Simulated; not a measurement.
**Optical spectrum of TiSe2, level by level**

How far do the settings move the optical read-outs of TiSe2?

Calculated with an electronic-structure code; DFT, PBE, plane-wave PAW, default files, scalar-relativistic, independent-particle optical response without local fields.

### Step 1. The starting structure

The cell holds 3 atoms: 2 Se and 1 Ti. Cell: a = 3.536 Å, b = 3.536 Å, c = 29.929 Å, α = 90.0°, β = 90.0°, γ = 120.0°. It derives from TiSe2. One layer cut from layered TiSe2. Vacuum lies along c. The height across the vacuum is the one that the program set for its solve, not the one typed.

### Step 2. Relaxation

Spectra hang on bond lengths, so the cell is first brought to its minimum.

This step: DFT, PBE, plane-wave PAW, default files, scalar-relativistic, relaxation.

input.yaml

```yaml
crystal:
  lattice:
    - [3.536, 0.0, 0.0]
    - [-1.768, 3.06226583, 0.0]
    - [0.0, 0.0, 19.0644416]
  atoms:
    - { symbol: Se, position: [0.0, 0.0, 0.58037061] }
    - { symbol: Se, position: [0.66666667, 0.33333333, 0.41962939] }
    - { symbol: Ti, position: [0.33333333, 0.66666667, 0.5] }
  periodic: [true, true, false]
kpoints:
  mp_grid: { grid: [9, 9, 1] }
scf:
  occupations: { method: fermi_dirac, width: 0.05 }
hamiltonian:
  xc: pbe
  pseudopotentials: { kind: paw }
output:
  forces: true
  stress: true
relax:
  f_tol: 0.02
  max_steps: 50
  cell: {}
```

On the command line:

```sh
> dft run input.yaml --threads 4 --pin off --max-ram 8192MiB --backend cpu --events-out ev --progress --plain --runs-dir out
```

Numbers of over 12 decimals in the logs are rounded to 6 here.

What it wrote:

```text
[...]
F+E_penalty+E_count = -13441.19417471 eV   max|allowed force component| = 1.914e-3 eV/Å   (the final SCF, on the basis selected at the relaxed cell)
  cell:  # Å, volume = 324.6506 Å³
    - [3.539139, 0.0, 0]
    - [-1.769569, 3.064984, 0]
    - [0, 0, 29.928883]
  atoms:
    - { symbol: Se, position: [0, 0, 0.370225] }
    - { symbol: Se, position: [0.666667, 0.333333, 0.266766] }
    - { symbol: Ti, position: [0.333333, 0.666667, 0.318496] }
[key lines of the parts left out:]
SCF converged after 7 iterations
Free energy (F): -13441.194175 eV
Fermi energy:    -5.377445 eV
P = ½ c Tr σ = 0.0406 N/m
```

The job ended after 8.3 s (4 threads of AMD EPYC 9R45, shared host; peak memory 0.72 GiB).

With the open boundary the program solves in a cell lengthened to 29.9 Å along the normal; volumes below are of that cell.

The steps of the relaxation:

```csv
step,energy less that of the first step (eV),largest force component (eV/Å),volume (Å³)
1,0.0000,0.1820,324.08
2,-0.0010,0.1433,323.72
3,-0.0032,0.0020,324.65
4*,-0.0032,0.0019,324.65
```

Relaxation steps marked * repeat the geometry before them on a plane-wave basis chosen anew for their cell, so energy and pressure can jump there.

The run keeps the 12 symmetry operations that it works with, so distortions that break them were not tested.

```csv
cell as run,before,after,change
a (Å),3.536,3.539,+0.1 %
b (Å),3.536,3.539,+0.1 %
```

The atoms that moved most (Å, along periodic axes as changes of fractional coordinates times the final cell, across vacuum about the mean position):

```csv
atom,dx,dy,dz,length
Se2,0.000,0.000,-0.016,0.016
Se1,0.000,0.000,0.016,0.016
```

Final coordinates:

```xyz
3
Lattice="3.5391 0.0000 0.0000 -1.7696 3.0650 0.0000 0.0000 0.0000 29.9289" Properties=species:S:1:pos:R:3
Se    0.0000    0.0000   11.0804
Se    1.7696    1.0217    7.9840
Ti    0.0000    2.0433    9.5322
```

The relaxation ends with a largest force component of 0.0019 eV/Å.

### Step 3. Spectrum

With the density converged, the vertical transitions are summed over the zone.

This step: DFT, PBE, plane-wave PAW, default files, scalar-relativistic, independent-particle optical response without local fields.

input.yaml

```yaml
crystal:
  lattice:
    - [3.5391385482, 0.0, 0.0]
    - [-1.7695692741, 3.0649838902, 0.0]
    - [0.0, 0.0, 18.1]
  atoms:
    - { symbol: Se, position: [0.0, 0.0, 0.5855362631] }
    - { symbol: Se, position: [0.6666666667, 0.3333333333, 0.4144637369] }
    - { symbol: Ti, position: [0.3333333333, 0.6666666667, 0.5] }
kpoints:
  mp_grid: { grid: [11, 11, 1] }
scf:
  occupations: { method: fermi_dirac, width: 0.1 }
hamiltonian:
  xc: pbe
  pseudopotentials: { kind: paw }
output:
  optics:
    e_range: [0, 15]
    de: 0.05
    sigma: 0.1
    drude_damping: 0.03
    nscf_kmesh: { grid: [21, 21, 1] }
    bands: { spectra_wanted_up_to: 15 }
```

What it wrote:

```text
[...]
Crystal: 3 atoms, lattice volume = 196.338 Å³
Basis set: ecut = 420 eV, 3775 PW (Γ)
Bands: 27, of which v1, the nominal top of the filled ones, is band 22 counted from 1 (21 counted from 0)
[...]
k-points: 16 of 121
[...]
SCF 1 converged in 9 iterations: F = -13441.202734 eV  dr2 = 1.98e-12
[...]
SCF converged after 9 iterations
Free energy (F): -13441.202734 eV
[...]
Fermi energy:    -0.439785 eV
[...]
(head of the table of spectra)
# intraband_term = drude
# n_periodic_directions = 2
# eps1_interband_at_0(xx yy zz xy xz yz) = 21.772895 21.772895 3.822793 0.000000 -0.000000 0.000000
# eps1_interband_at_0_completed(xx yy zz) = 21.788145 21.788145 3.837708
# k_sum = mesh_cells
# eps2_relative_error = 0.0034
# drude_weight_relative_error = 0.0109
# eps1_interband_at_0_relative_error = 0.0044
# f_sum_interband_n_eff(xx yy zz) = 19.284777 19.284777 19.699066
# f_sum_interband_n_eff_momentum_only(xx yy zz) = 16.964766 16.964766 17.363010
# fermi_ev = -0.423424
# fermi_mp_grid = 21 21 1
# fermi_mp_shift = 0 0 0
# occupation_method = fermi_dirac
# smearing_width_ev = 1e-1
# drude_damping_ev = 3e-2
# drude_plasma_energy_squared_ev2(xx yy zz xy xz yz) = 2.751892 2.751892 0.000000 0.000000 0.000000 0.000000
# drude_plasma_energy_ev(xx yy zz) = 1.658883 1.658883 0.000000
# f_sum_intraband_n_eff(xx yy zz) = 0.391851 0.391851 0.000000
# f_sum_n_eff(xx yy zz) = 19.676628 19.676628 19.699066 of n_electrons = 44.000000
```

Wall time 28 s (4 threads); peak memory 1.7 GiB; 97 s of CPU time.

Read-outs, printed or worked out from the files:

```
strongest absorbance peak                           : 1.172 eV
peak absorbance                                     : 18.46 %
bands summed                                        : 73
spectra valid up to                                 : 21.87 eV
program's estimate of the k-sum error in Im epsilon : 0.34 %
electrons in the f-sum                              : 19.68
```

The absorbance of the free sheet, E ∥ x or y has structure finer than the step of the table below, so its rows give means over 0.5 eV, whole bins alone (the curve runs from 0.3 to 15 eV). Peaks (eV: height): 1.15: 18.2, 3.60: 17.6, 4.70: 13.3, 5.30: 10.1, 7.45: 8.49, 9.50: 15.8, 11.85: 10.8.

The absorbance of the free sheet, E ∥ x or y by photon energy; means over each step:

```csv
photon energy (eV),"absorbance of the free sheet, E ∥ x or y (%)"
1.0,10.3
1.5,7.20
2.0,3.12
2.5,5.50
3.0,6.16
3.5,14.0
4.0,12.0
4.5,12.2
5.0,9.30
5.5,6.99
6.0,4.22
6.5,2.86
7.0,4.24
7.5,7.57
8.0,8.50
8.5,9.81
9.0,12.1
9.5,14.2
10.0,13.0
10.5,10.9
11.0,9.82
11.5,8.42
12.0,10.1
12.5,6.81
13.0,6.62
13.5,6.95
14.0,6.09
14.5,5.44
```

### Step 4. Spin-orbit coupling

Does spin-orbit coupling matter here? It needs spinor wave functions, so it costs several times more.

This step: DFT, PBE, plane-wave PAW, default files, with spin-orbit coupling, independent-particle optical response without local fields.

Edit input.yaml of step 3 so:

```diff
@@ -15,3 +15,6 @@
   xc: pbe
-  pseudopotentials: { kind: paw }
+  pseudopotentials: { kind: paw_fr }
+magnetization:
+  noncollinear: true
+  spin_orbit: true
 output:
```

What it wrote:

```text
[...]
Crystal: 3 atoms, lattice volume = 196.338 Å³
Basis set: ecut = 420 eV, 3775 PW (Γ)
Bands: 54, of which v1, the nominal top of the filled ones, is band 44 counted from 1 (43 counted from 0)
[...]
k-points: 16 of 121
[...]
SCF 1 converged in 11 iterations: F = -13441.605937 eV  dr2 = 2.07e-13
[...]
SCF converged after 11 iterations
Magnetization: |M| = 0.0000 μB,  M = (+0.0000, +0.0000, +0.0000) μB
[...]
Free energy (F): -13441.605937 eV
[...]
Fermi energy:    -0.428586 eV
[...]
(head of the table of spectra)
# intraband_term = drude
# n_periodic_directions = 2
[...]
# eps1_interband_at_0_completed(xx yy zz) = 16.567807 16.567807 3.834045
# k_sum = mesh_cells
# eps2_relative_error = 0.0010
# drude_weight_relative_error = 0.0037
# eps1_interband_at_0_relative_error = 0.0037
# f_sum_interband_n_eff(xx yy zz) = 19.237830 19.237830 19.652940
# f_sum_interband_n_eff_momentum_only(xx yy zz) = 16.955963 16.955963 17.343626
# fermi_ev = -0.416397
# fermi_mp_grid = 21 21 1
# fermi_mp_shift = 0 0 0
# occupation_method = fermi_dirac
# smearing_width_ev = 1e-1
# drude_damping_ev = 3e-2
[...]
# drude_plasma_energy_ev(xx yy zz) = 1.625896 1.625896 0.000000
# f_sum_intraband_n_eff(xx yy zz) = 0.376422 0.376422 0.000000
# f_sum_n_eff(xx yy zz) = 19.614252 19.614252 19.652940 of n_electrons = 44.000000
```

Elapsed: 13 min, on 4 threads; peak memory 3.4 GiB; 15 min of CPU time.

Numbers from this step:

- strongest absorbance peak: 1.141 eV
- peak absorbance: 17.93 %
- bands summed: 144
- spectra valid up to: 21.58 eV
- program's estimate of the k-sum error in Im epsilon: 0.1 %
- electrons in the f-sum: 19.61

The absorbance of the free sheet has structure finer than the step of the table below, so its rows give means over 0.5 eV, whole bins alone (the curve runs from 0.3 to 15 eV). Peaks (eV: height): base run 1.15: 18.2, 3.60: 17.6, 4.70: 13.3, 5.30: 10.1, 7.45: 8.49, 9.50: 15.8, 11.85: 10.8; spin-orbit coupling 1.15: 17.9, 3.60: 17.7, 4.65: 13.1, 5.30: 9.81, 7.45: 8.44, 9.50: 15.7, 11.90: 10.8.

The runs together. Absorbance of the free sheet against photon energy; means over each step:

```csv
photon energy (eV),base run (%),spin-orbit coupling (%)
1.0,10.3,10.5
1.5,7.20,6.85
2.0,3.12,3.41
2.5,5.50,5.52
3.0,6.16,6.36
3.5,14.0,13.9
4.0,12.0,11.8
4.5,12.2,12.2
5.0,9.30,9.18
5.5,6.99,7.09
6.0,4.22,4.14
6.5,2.86,3.00
7.0,4.24,4.26
7.5,7.57,7.56
8.0,8.50,8.53
8.5,9.81,9.81
9.0,12.1,12.0
9.5,14.2,14.2
10.0,13.0,13.0
10.5,10.9,10.8
11.0,9.82,9.79
11.5,8.42,8.46
12.0,10.1,10.1
12.5,6.81,6.88
13.0,6.62,6.60
13.5,6.95,7.01
14.0,6.09,6.12
14.5,5.44,5.43
```

The strongest peak goes from 1.17 to 1.14 eV, at 28 times the base run's time.

### Step 5. Outcome

| Property | Result |
| --- | --- |
| strongest absorbance peak | 1.17 eV |
| peak absorbance | 18.5 % |

What this shows: In the base run the highest peak of the absorbance, the carriers’ rise at the lowest energies apart, is 18.5 % of normally incident light, at 1.17 eV (E ∥ x, up to 15 eV). The carriers' damping of 0.03 eV is typed, not computed; it shapes the response at the lowest energies. The run has no spin polarisation; magnetic order or correlation, untested here, could change the spectrum. In the base run the cell is 18.1 Å high, and the in-plane polarisability is (ε − 1) times that height over 4π; a run in another cell uses its own height. The Fermi-Dirac width of 0.1 eV acts as an electron temperature of 1200 K in the carriers' term.

[Logs are printed without paths, hosts, clocks, repeated set-up lines and the standing remarks that a program may print on its own settings, such as how far it seeks lower states.]

[Hosts, paths, dates, database ids (printed as entryN), source tags and the programs' standing remarks are cut or masked in the printed files.]
